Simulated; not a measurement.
## Y_B in BP (F-43m), charge −1

Aim: the structure, spin and electronic states of Y_B in BP (F-43m) with charge −1. The model is a cell of 54 host atoms with 1 B taken out and 1 Y put in.

Calculated with an electronic-structure code; plane-wave PAW DFT, r2SCAN; relaxation and single points of a defect supercell at fixed charge in a uniform background.

**1. Set-up**

The cell holds 54 atoms: 26 B, 27 P and 1 Y. Cell: a = 9.623 Å, b = 9.623 Å, c = 9.623 Å, α = 60.0°, β = 60.0°, γ = 60.0°. It derives from BP (space group F-43m). Nearest the centre at fractional (0.667, 0.333, 0.667): Y47 at 0.00 Å, P22 at 1.96 Å, P24 at 1.96 Å, P40 at 1.96 Å, P28 at 1.96 Å, B41 at 3.21 Å, B53 at 3.21 Å, B35 at 3.21 Å. The cell carries charge −1.

Structure file:

```xyz
54
Lattice="0.0000 6.8046 6.8046 6.8046 0.0000 6.8046 6.8046 6.8046 0.0000" Properties=species:S:1:pos:R:3 pbc="T T T"
B     0.0000    0.0000    0.0000
P     3.4023    3.4023    3.4023
B     2.2682    2.2682    0.0000
P     5.6705    5.6705    3.4023
B     4.5364    4.5364    0.0000
P     7.9386    7.9386    3.4023
B     2.2682    0.0000    2.2682
P     5.6705    3.4023    5.6705
B     4.5364    2.2682    2.2682
P     7.9386    5.6705    5.6705
B     6.8046    4.5364    2.2682
P    10.2068    7.9386    5.6705
B     4.5364    0.0000    4.5364
P     7.9386    3.4023    7.9386
B     6.8046    2.2682    4.5364
P    10.2068    5.6705    7.9386
B     9.0727    4.5364    4.5364
P    12.4750    7.9386    7.9386
B     0.0000    2.2682    2.2682
P     3.4023    5.6705    5.6705
B     2.2682    4.5364    2.2682
P     5.6705    7.9386    5.6705
B     4.5364    6.8046    2.2682
P     7.9386   10.2068    5.6705
B     2.2682    2.2682    4.5364
P     5.6705    5.6705    7.9386
B     4.5364    4.5364    4.5364
P     7.9386    7.9386    7.9386
B     6.8046    6.8046    4.5364
P    10.2068   10.2068    7.9386
B     4.5364    2.2682    6.8046
P     7.9386    5.6705   10.2068
B     6.8046    4.5364    6.8046
P    10.2068    7.9386   10.2068
B     9.0727    6.8046    6.8046
P    12.4750   10.2068   10.2068
B     0.0000    4.5364    4.5364
P     3.4023    7.9386    7.9386
B     2.2682    6.8046    4.5364
P     5.6705   10.2068    7.9386
B     4.5364    9.0727    4.5364
P     7.9386   12.4750    7.9386
B     2.2682    4.5364    6.8046
P     5.6705    7.9386   10.2068
B     4.5364    6.8046    6.8046
P     7.9386   10.2068   10.2068
Y     6.8046    9.0727    6.8046
P    10.2068   12.4750   10.2068
B     4.5364    4.5364    9.0727
P     7.9386    7.9386   12.4750
B     6.8046    6.8046    9.0727
P    10.2068   10.2068   12.4750
B     9.0727    9.0727    9.0727
P    12.4750   12.4750   12.4750
```

The host's dielectric constants go in as inputs: 9.31 for the electrons alone, 9.42 with the ions, computed on the host (DFPT, PBEsol, on the r2SCAN cell), and a cell off the functional's own equilibrium shifts the ionic part.

The cell's shortest repeat is 9.6 Å.

Spin is on, and the cell's moment is fixed at 1 μB.

**2. Relaxing the atoms, r2SCAN**

Random displacements of about 0.05 Å break the site symmetry at the start, so that the relaxation can reach a distorted minimum if there is one. Forces are taken on a 2×2×2 shifted mesh. The cell holds 1 electron more than the neutral one, with a uniform background that keeps it neutral on the whole. The electron count is odd, so at least one spin is unpaired; this run locks the moment at 1 μB.

Contents of qm1_M1.relax/input.yaml:

```yaml
crystal:
  lattice:
    - [0.0, 2.26818541, 2.26818541]
    - [2.26818541, 0.0, 2.26818541]
    - [2.26818541, 2.26818541, 0.0]
  atoms:
    - { symbol: B, position: [0.0, 0.0, 0.0] }
    - { symbol: P, position: [0.75, 0.75, 0.75] }
  supercell: [3, 3, 3]
  defects: [{ substitution: { at: 46, symbol: "Y" } }]
total_charge: -1
basis:
  ecutwfc: 500
  xc_grid: 2
hamiltonian:
  xc: r2scan
  pseudopotentials: { kind: paw, paw: { folder: soft_1 } }
kpoints:
  mp_grid: { grid: [2, 2, 2], shift: [0.5, 0.5, 0.5] }
magnetization:
  spin_polarized: true
  initial_magnetization: 1
  spin_locking: { lock_magnetization: hard }
scf:
  occupations: { method: fixed }
  max_iter: 100
output:
  forces: true
  charged_corrections: { epsilon: 9.31, static_epsilon: 9.42 }
relax:
  f_tol: 0.02
  max_steps: 80
  random_displacement: { amplitude: 0.05, seed: 6850 }
checkpoint:
  write: "../qm1_M1.relax.run"
  compress: false
  write_wavefunctions: true
  write_every: 100000
```

Started as:

```sh
> dft run input.yaml --threads 4 --pin off --max-ram 7536MiB --backend cpu --events-out ev --progress --plain --runs-dir out
```

Numbers of over 12 decimals in the logs are rounded to 6 here.

Output:

```text
[... repeated set-up lines and file paths are left out, and long positions are rounded to six places ...]
Warning: This run holds its total moment fixed (magnetization.spin_locking.lock_magnetization: hard) and mixes its density by anderson or broyden (scf.mixing.algorithm, typed or taken by auto). [...]
Engine: dft, aarch64-unknown-linux-gnu
Pseudopotentials: kind: paw
Pseudopotential: B, paw, valence charge 3, recommended cutoff 500 eV (meta_gga), soft_1/B.paw
Pseudopotential: P, paw, valence charge 5, recommended cutoff 500 eV (meta_gga), soft_1/P.paw
Pseudopotential: Y, paw, valence charge 11, recommended cutoff 500 eV (meta_gga), soft_1/Y.paw
Functional definition: r2SCAN
  parameter k0 = 0.174
  parameter k1 = 0.065
  parameter a1 = 4.9479
  exchange = r2scan_x(k0 = k0, k1 = k1, a1 = a1)
  correlation = r2scan_c
Crystal: 54 atoms, lattice volume = 630.129 Å³
Basis set: ecut = 500 eV, 16049 PW (Γ), exchange–correlation on 144×144×144 points (8 copies of the dense FFT grid, shifted against one another)
Bands: 167, of which v1, the nominal top of the filled ones, is band 113 counted from 1 (112 counted from 0)
Symmetry: 1 space group operations
k-points: 4 of 8 (time reversal used)
Non-local potential: B, projectors of the file, l = 0: 2, l = 1: 2, l = 2: 1
Non-local potential: P, projectors of the file, l = 0: 2, l = 1: 2, l = 2: 1
Non-local potential: Y, projectors of the file, l = 0: 3, l = 1: 2, l = 2: 2, l = 3: 1
PAW form: soft (Blöchl's): semilocal exchange-correlation on the pseudo side does not see the compensation charge
PAW frozen core: B, regenerated for the run's functional (the file was generated under x = pbe(κ = 0.804, μ = 0.219515), c = pbe(β = 0.066725))
PAW frozen core: P, regenerated for the run's functional (the file was generated under x = pbe(κ = 0.804, μ = 0.219515), c = pbe(β = 0.066725))
PAW frozen core: Y, regenerated for the run's functional (the file was generated under x = pbe(κ = 0.804, μ = 0.219515), c = pbe(β = 0.066725))
PAW one-centre angular grid: B, 302 points (default); XC on 223 of its mesh's 2233 points in the sphere
PAW one-centre angular grid: P, 302 points (default); XC on 160 Gauss nodes
PAW one-centre angular grid: Y, 590 points (default); XC on 160 Gauss nodes
Initial density: superposition of atomic densities (chi_scale 0.1, normalization cell, long waves kept (reshape's long-wave potential 0.10 eV rms))
Starting moments: Σ|m| = 1 μB on 54 of 54 sites
Initial wavefunctions: pseudopotential atomic-orbital guess
Functional: x = r2scan, c = r2scan; τ floored in thin density (d = 2e-4 eV/Å³)
SCF iter   1: F=—  HF=-28444.304342 eV  |F-HF|=—  |Δ(HF+E_count)|=         —  Δρ=4.77e-2 (↑4.77e-2 ↓4.66e-2)  dr2=1.38e2  dr2_τ=2.05e0  dr2_m=6.02e-3  M=1.000 μB ∫|m|=1.000 μB  β_m=1.20  ethr=3.10e-3  ⟨swp⟩=6.0  Hψ=5279  notcnv=0  defer=416
preconditioner: auto → Resta (q_TF=auto, 2.298 Å⁻¹)  ε∞=4.6  [insulator: Δε(μ)=0.075 eV  Ē_g=11.500 eV  n_scr=136 (ndim 8)  ℏωp=21.8 eV  f_vac=0.000  ε∞_Penn≈4.6]
spin=Collinear: Resta preconditioning applied to the charge; magnetization (m = ρ↑ − ρ↓) channel mixes plain (no charge-response kernel on spin).
SCF iter   2: F=—  HF=-28426.717122 eV  |F-HF|=—  |Δ(HF+E_count)|=    1.76e1  Δρ=3.06e-2 (↑3.05e-2 ↓3.06e-2)  dr2=2.89e1  dr2_τ=3.41e-1  dr2_m=1.67e-2  M=1.000 μB ∫|m|=1.067 μB  β_m=1.20  ethr=3.10e-3  ⟨swp⟩=4.9  Hψ=2495  notcnv=0  defer=419  κ⁻¹=1.0e0(r=1)
SCF iter   3: F=—  HF=-28423.815997 eV  |F-HF|=—  |Δ(HF+E_count)|=    2.90e0  Δρ=1.81e-2 (↑1.79e-2 ↓1.81e-2)  dr2=8.23e0  dr2_τ=3.20e-2  dr2_m=6.32e-3  M=1.000 μB ∫|m|=1.108 μB  β_m=1.20  ethr=3.10e-3  ⟨swp⟩=3.5  Hψ=2151  notcnv=0  defer=418  κ⁻¹=5.2e-2(r=2)
SCF iter   4: F=—  HF=-28422.968753 eV  |F-HF|=—  |Δ(HF+E_count)|=   8.47e-1  Δρ=6.87e-3 (↑6.69e-3 ↓6.87e-3)  dr2=1.35e0  dr2_τ=5.29e-3  dr2_m=2.12e-3  M=1.000 μB ∫|m|=1.105 μB  β_m=1.20  ethr=3.10e-3  ⟨swp⟩=3.6  Hψ=2201  notcnv=0  defer=416  κ⁻¹=7.1e-3(r=3)
SCF iter   5: F=—  HF=-28422.893037 eV  |F-HF|=—  |Δ(HF+E_count)|=   7.57e-2  Δρ=2.72e-3 (↑2.65e-3 ↓2.72e-3)  dr2=1.95e-1  dr2_τ=1.24e-3  dr2_m=1.31e-3  M=1.000 μB ∫|m|=1.046 μB  β_m=1.20  ethr=5.99e-4  ⟨swp⟩=3.2  Hψ=2119  notcnv=0  defer=420  κ⁻¹=1.1e-3(r=4)
SCF iter   6: F=—  HF=-28422.903330 eV  |F-HF|=—  |Δ(HF+E_count)|=   1.03e-2  Δρ=1.08e-3 (↑1.05e-3 ↓1.08e-3)  dr2=3.93e-2  dr2_τ=4.56e-4  dr2_m=1.15e-4  M=1.000 μB ∫|m|=1.055 μB  β_m=1.20  ethr=8.67e-5  ⟨swp⟩=3.6  Hψ=2191  notcnv=0  defer=420  κ⁻¹=2.0e-4(r=5)
SCF iter   7: F=—  HF=-28422.904268 eV  |F-HF|=—  |Δ(HF+E_count)|=   9.38e-4  Δρ=5.15e-4 (↑4.83e-4 ↓5.15e-4)  dr2=3.17e-3  dr2_τ=1.02e-4  dr2_m=1.50e-4  M=1.000 μB ∫|m|=1.063 μB  β_m=1.20  ethr=1.74e-5  ⟨swp⟩=3.2  Hψ=1879  notcnv=0  defer=420  κ⁻¹=3.3e-5(r=6)
SCF iter   8: F=—  HF=-28422.905780 eV  |F-HF|=—  |Δ(HF+E_count)|=   1.51e-3  Δρ=2.99e-4 (↑2.99e-4 ↓2.96e-4)  dr2=1.08e-3  dr2_τ=3.06e-5  dr2_m=3.00e-6  M=1.000 μB ∫|m|=1.058 μB  β_m=1.20  ethr=1.41e-6  ⟨swp⟩=2.6  Hψ=2170  notcnv=0  defer=420  κ⁻¹=5.4e-6(r=7)
SCF iter   9: F=—  HF=-28422.906369 eV  |F-HF|=—  |Δ(HF+E_count)|=   5.89e-4  Δρ=1.17e-4 (↑1.17e-4 ↓1.16e-4)  dr2=1.64e-4  dr2_τ=4.02e-6  dr2_m=5.19e-6  M=1.000 μB ∫|m|=1.056 μB  β_m=1.20  ethr=4.81e-7  ⟨swp⟩=3.0  Hψ=1915  notcnv=0  defer=420  κ⁻¹=1.7e-6(r=8)
SCF iter  10: F=—  HF=-28422.906510 eV  |F-HF|=—  |Δ(HF+E_count)|=   1.41e-4  Δρ=2.30e-5 (↑2.30e-5 ↓2.26e-5)  dr2=1.04e-5  dr2_τ=1.72e-7  dr2_m=2.90e-7  M=1.000 μB ∫|m|=1.056 μB  β_m=1.20  ethr=7.31e-8  ⟨swp⟩=2.5  Hψ=1857  notcnv=0  defer=420  κ⁻¹=5.3e-7(r=8)
SCF iter  11: F=—  HF=-28422.906510 eV  |F-HF|=—  |Δ(HF+E_count)|=   8.42e-8  Δρ=1.16e-5 (↑1.10e-5 ↓1.16e-5)  dr2=2.55e-6  dr2_τ=7.99e-8  dr2_m=4.02e-8  M=1.000 μB ∫|m|=1.057 μB  β_m=1.20  ethr=4.44e-9  ⟨swp⟩=4.5  Hψ=3541  notcnv=0  κ⁻¹=3.9e-7(r=8)
SCF iter  12: F=-28422.906509 eV  HF=-28422.906509 eV  |F-HF|=1.21e-7  |Δ(HF+E_count)|=   9.49e-7  Δρ=4.70e-6 (↑4.33e-6 ↓4.70e-6)  dr2=3.55e-7  dr2_τ=1.86e-8  dr2_m=1.58e-8  M=1.000 μB ∫|m|=1.057 μB  ethr=1.13e-9  ⟨swp⟩=3.6  Hψ=3171  notcnv=0
SCF 1 converged in 12 iterations: F = -28422.906509 eV  dr2 = 3.55e-7
  greatest PAW one-centre occupation: 0.997 electrons in one spin orbital (limit 2), on the Y atom at site 46 (counted from 0), in its partial waves of l = 0
relax step   1: F+E_penalty+E_count = -28422.90650885 eV  Δ(F+E_penalty+E_count) = +0.000e0 eV  max|allowed force component| = 9.424e0 eV/Å  Δτ_max = 0.0000 Å  (12 SCF iters, dr2 threshold 1.00e-5 eV, accepted)
[... the SCF cycles and remarks between the steps are left out from here to the last step ...]
[...]
relax step  10: F+E_penalty+E_count = -28436.81852109 eV  Δ(F+E_penalty+E_count) = -7.467e-4 eV  max|allowed force component| = 2.161e-2 eV/Å  Δτ_max = 0.0107 Å  (8 SCF iters, accepted)
SCF iter   1: F=—  HF=-28436.818365 eV  |F-HF|=—  |Δ(HF+E_count)|=         —  Δρ=8.18e-5 (↑8.18e-5 ↓8.00e-5)  dr2=1.64e-4  dr2_τ=2.96e-4  dr2_m=7.62e-7  M=1.000 μB ∫|m|=1.034 μB  β_m=1.20  ethr=7.42e-7  ⟨swp⟩=5.0  Hψ=2700  notcnv=0  defer=420
SCF iter   2: F=—  HF=-28436.818819 eV  |F-HF|=—  |Δ(HF+E_count)|=   4.54e-4  Δρ=5.91e-5 (↑5.89e-5 ↓5.91e-5)  dr2=7.65e-5  dr2_τ=4.58e-7  dr2_m=1.78e-8  M=1.000 μB ∫|m|=1.034 μB  β_m=1.20  ethr=7.30e-8  ⟨swp⟩=2.0  Hψ=2300  notcnv=0  defer=420  κ⁻¹=1.0e0(r=1)
SCF iter   3: F=—  HF=-28436.818580 eV  |F-HF|=—  |Δ(HF+E_count)|=   2.39e-4  Δρ=2.83e-5 (↑2.82e-5 ↓2.83e-5)  dr2=1.24e-5  dr2_τ=1.01e-7  dr2_m=1.06e-8  M=1.000 μB ∫|m|=1.034 μB  β_m=1.20  ethr=3.40e-8  ⟨swp⟩=2.0  Hψ=1854  notcnv=0  defer=418  κ⁻¹=9.5e-2(r=2)
SCF iter   4: F=—  HF=-28436.818581 eV  |F-HF|=—  |Δ(HF+E_count)|=   7.84e-7  Δρ=1.17e-5 (↑1.17e-5 ↓1.15e-5)  dr2=2.17e-6  dr2_τ=1.56e-8  dr2_m=2.15e-9  M=1.000 μB ∫|m|=1.034 μB  β_m=1.20  ethr=5.50e-9  ⟨swp⟩=2.2  Hψ=1864  notcnv=0  defer=418  κ⁻¹=1.5e-3(r=3)
SCF iter   5: F=—  HF=-28436.818581 eV  |F-HF|=—  |Δ(HF+E_count)|=   3.30e-7  Δρ=2.90e-6 (↑2.66e-6 ↓2.90e-6)  dr2=1.42e-7  dr2_τ=1.50e-9  dr2_m=2.19e-9  M=1.000 μB ∫|m|=1.034 μB  β_m=1.20  ethr=9.66e-10  ⟨swp⟩=2.0  Hψ=1862  notcnv=0  defer=418  κ⁻¹=1.9e-4(r=4)
SCF iter   6: F=-28436.818581 eV  HF=-28436.818581 eV  |F-HF|=5.74e-9  |Δ(HF+E_count)|=   4.66e-8  Δρ=1.50e-6 (↑1.45e-6 ↓1.50e-6)  dr2=4.35e-8  dr2_τ=4.57e-10  dr2_m=1.81e-10  M=1.000 μB ∫|m|=1.034 μB  ethr=4.44e-11  ⟨swp⟩=4.4  Hψ=3465  notcnv=0
SCF 11 converged in 6 iterations: F = -28436.818581 eV  dr2 = 4.35e-8
relax step  11: F+E_penalty+E_count = -28436.81858148 eV  Δ(F+E_penalty+E_count) = -6.039e-5 eV  max|allowed force component| = 3.962e-3 eV/Å  Δτ_max = 0.0047 Å  (6 SCF iters, accepted)
NSCF: frozen V_eff on 4 k-points
the band table was solved once a step of the walk had ended and its energy, with any forces and stress, was formed, with the checks that follow a solve (8020 applications of the Hamiltonian). They found nothing against the state; [...]
iter 1 solved again at ethr=1.94e-11 eV; its pass at ethr=3.10e-3 eV (dr2=4.36e-8 eV) is discarded
SCF iter   1: F=—  HF=-28436.818581 eV  |F-HF|=—  |Δ(HF+E_count)|=         —  Δρ=1.50e-6 (↑1.45e-6 ↓1.50e-6)  dr2=4.36e-8  dr2_τ=4.58e-10  dr2_m=1.81e-10  M=1.000 μB ∫|m|=1.034 μB  β_m=1.20  ethr=1.94e-11  ⟨swp⟩=1.0  Hψ=3736  notcnv=0
SCF iter   2: F=-28436.818581 eV  HF=-28436.818581 eV  |F-HF|=6.09e-9  |Δ(HF+E_count)|=   5.68e-9  Δρ=1.11e-6 (↑1.09e-6 ↓1.11e-6)  dr2=2.32e-8  dr2_τ=2.43e-10  dr2_m=1.64e-11  M=1.000 μB ∫|m|=1.034 μB  ethr=1.94e-11  ⟨swp⟩=3.0  Hψ=2332  notcnv=0
SCF 12 converged in 2 iterations: F = -28436.818581 eV  dr2 = 2.32e-8
NSCF: frozen V_eff on 4 k-points
the band table was solved once a step of the walk had ended and its energy, with any forces and stress, was formed, with the checks that follow a solve (4942 applications of the Hamiltonian). They found nothing against the state; [...]
SCF converged after 2 iterations
Stability not checked: this state was not tested for a lower state beside it, because the mixer in use, unlike msr1, does not test its closes by its own steps (another_mixer; see scf.mixing.algorithm and scf.lower_state_search)
Magnetization: 1.0000 μB (113.0000 up, 112.0000 down)
Absolute magnetization: 1.0359 μB (∫|ρ↑−ρ↓|, with the PAW one-centre terms)
Spin contamination: 0.0015 ħ² per cell (⟨S²⟩ above its minimum at these occupations)
Per-site moments (μB) at R_I (Å): [(0.00252629, 0.808594), (0.00263044, 0.798676), (0.0057451, 0.806542), [... 51 left out ...]
Free energy (F): -28436.818581 eV
Harris-Foulkes:  -28436.818581 eV  (|F-HF|=6.09e-9)
Internal energy: -28436.818581 eV  (E = F + TS)
E sigma→0 (E₀):  -28436.818581 eV
Fermi energy:    11.220599 (↑ 11.275854, ↓ 10.144102) eV
--- Per-component energies (eV) ---
  E_band       = 487.426524
  E_kinetic    = 3583.079794
  E_local      = -2219.523365  (includes V_loc(G=0)·N_el)
  E_nonlocal   = 1075.681068
  E_hartree    = 689.343012
  E_xc         = -2907.061488
  E_vxc        = -3166.959979  (∫ρ·V_xc dr)
  E_paw        = -20186.567564  (= ΣΔE_a)
  E_vpaw       = -309.615018  (= ΣTr[D̂ρ^β])
  E_aug_tail   = 0.000012  (compensation charges beyond the density's cutoff)
  E_vtau       = 146.077855  (kinetic-family band-sum trace: ∫τ·v_τ [+ j·A + Jᵃ·Aᵃ] dr)
  E_ewald      = -8468.683860
  E_core_change = -3.086191  (= ΣΔE_core)
  E_smearing   = -0.000000  (= −TS)
  E_closure    = 0.000000  (closes the sum)
  E_deformation_potential = -16.874754  (in the stress; not in F)
  Σ components = -28436.818581   (vs F -28436.818581, Δ=0.00e0)
--- Forces (eV/Å), atoms counted from 1 ---
  atom   1  B      0.00011636     0.00016253    -0.00010641
  atom   2  P      0.00045516    -0.00099286     0.00058799
  [... 19 atoms left out ...]
  atom  22  P      0.00178670     0.00125091     0.00206822
  [... 1 atom left out ...]
  atom  24  P      0.00285307     0.00175922    -0.00104660
  atom  25  B      0.00018263    -0.00013464    -0.00107680
  [... 2 atoms left out ...]
  atom  28  P     -0.00393759     0.00124047    -0.00136575
  atom  29  B      0.00077515    -0.00080750    -0.00152857
  [... 5 atoms left out ...]
  atom  35  B      0.00224987    -0.00003634     0.00067097
  [... 4 atoms left out ...]
  atom  40  P      0.00104890    -0.00338273    -0.00169506
  atom  41  B     -0.00122173    -0.00028719    -0.00069252
  [... 3 atoms left out ...]
  atom  45  B     -0.00087338    -0.00115657    -0.00288255
  [... 1 atom left out ...]
  atom  47  Y      0.00004977    -0.00013837     0.00273486
  [... 7 atoms left out ...]
  max |Σ_I F_I| component: 4.78e-3 eV/Å
--- Charged-cell corrections in eV (Makov–Payne, q = -1.000 e, ε = 9.420) ---
  F (periodic)     = -28436.818581  (uncorrected; the corrections below are reported, never added to it)
  E_corr1          = +0.257494  (monopole, q²α_M/2εL)
  F Makov-Payne    = -28436.561087  (F + E_corr1; no measured alignment; for a localised charge, not one spread in a band: unchecked)
  no potential alignment in this run, which stands beside a crystal: run the host's input off dft write-host-input, and read the two finished runs by dft place-levels (neither reads a slab, a wire or a sheet, whose cell leaves a vacuum)
--- Band table (eV; the first three rows and the last of 8) ---
  k-point 0 ↑: bands = ["-32.8285", "-12.7637", "-12.6010", "-12.4711", [... 159 left out ...] "16.2544", "16.3479", "16.5020", "16.7888"]
  k-point 1 ↑: bands = ["-32.8285", "-12.7637", "-12.6011", "-12.4712", [... 159 left out ...] "15.9908", "15.9922", "16.1515", "16.1931"]
  [... further k-points left out ...]
--- Relaxed structure (11 steps of the walk, 11 accepted, 0 SCFs on fresh bases) ---
  F+E_penalty+E_count = -28436.81858148 eV   max|allowed force component| = 3.962e-3 eV/Å
  atoms:
    - { symbol: B, position: [0.000205, 0.000157, 0.003391] }
    - { symbol: P, position: [0.249516, 0.250204, 0.249920] }
    [... 19 atoms left out ...]
    - { symbol: P, position: [0.537964, 0.204498, 0.541890] }
    [... 1 atom left out ...]
    - { symbol: P, position: [0.582089, 0.248607, 0.918234] }
    - { symbol: B, position: [0.334346, 0.332199, 0.003392] }
    [... 2 atoms left out ...]
    - { symbol: P, position: [0.571786, 0.622386, 0.582963] }
    - { symbol: B, position: [0.326857, 0.337900, 0.671306] }
    [... 5 atoms left out ...]
    - { symbol: B, position: [0.330005, 0.671835, 0.671092] }
    [... 4 atoms left out ...]
    - { symbol: P, position: [0.955872, 0.238328, 0.582951] }
    - { symbol: B, position: [0.671353, -0.006615, 0.671326] }
    [... 3 atoms left out ...]
    - { symbol: B, position: [0.666981, 0.333522, 0.317864] }
    [... 1 atom left out ...]
    - { symbol: Y, position: [0.665830, 0.332337, 0.585561] }
    [... 7 atoms left out ...]
```

Run time: 13 min. Hardware: 4 threads of Arm Neoverse V1, shared host; peak memory 3.7 GiB; 49 min of CPU time.

Step by step:

```
step  energy less that of the first step (eV)  largest force component (eV/Å)
   1                                   0.0000                          9.4238
   2                                  -8.6738                          4.7342
   3                                 -12.5478                          1.4209
   4                                 -13.1396                          0.9137
   5                                 -13.4407                          0.5655
   6                                 -13.7276                          0.5407
   7                                 -13.7850                          0.7437
   8                                 -13.8997                          0.1362
   9                                 -13.9113                          0.0449
  10                                 -13.9120                          0.0216
  11                                 -13.9121                          0.0040
```

The atoms that moved most (Å, from the sites as typed, ahead of the random displacement, the mean shift of all atoms taken out):

```
atom      dx      dy      dz  length
 P22  -0.591  -0.591  -0.616   1.038
 Y47  -0.558  -0.558  -0.010   0.789
 P40  -0.081   0.264   0.190   0.335
 P28   0.264  -0.081   0.190   0.335
 B45  -0.103  -0.103   0.006   0.146
 B11   0.070   0.078   0.059   0.121
 B53   0.078   0.070   0.059   0.120
 P20  -0.066  -0.066  -0.006   0.094
```

The largest force component ends at 0.0040 eV/Å, within the tolerance of 0.02 eV/Å. The energy fell by 13.91 eV, counted from the randomly displaced start.

Neighbours of Y47 at the end:

```
atom  distance (Å)
 P22         2.398
 P40         2.457
 P28         2.457
 B45         2.565
 P24         2.653
  B9         2.914
 B51         2.914
 B41         2.916
 B29         2.916
```

Among the atoms that came to bonding distance: P22–P4 2.43 Å (from 3.21); P22–P34 2.43 Å (from 3.21).

[end of part 1 of 2]

[Logs are printed without paths, hosts, clocks, repeated set-up lines and the standing remarks that a program may print on its own settings, such as how far it seeks lower states.]

[Hosts, paths, dates, database ids (printed as entryN), source tags and the programs' standing remarks are cut or masked in the printed files.]

[A defect's name tells the site on which it was built; relaxed atoms can leave that site.]

[For some hosts the program warned that the k-mesh of the response run may be too coarse for force constants and the static dielectric constant; such warnings are not shown here.]
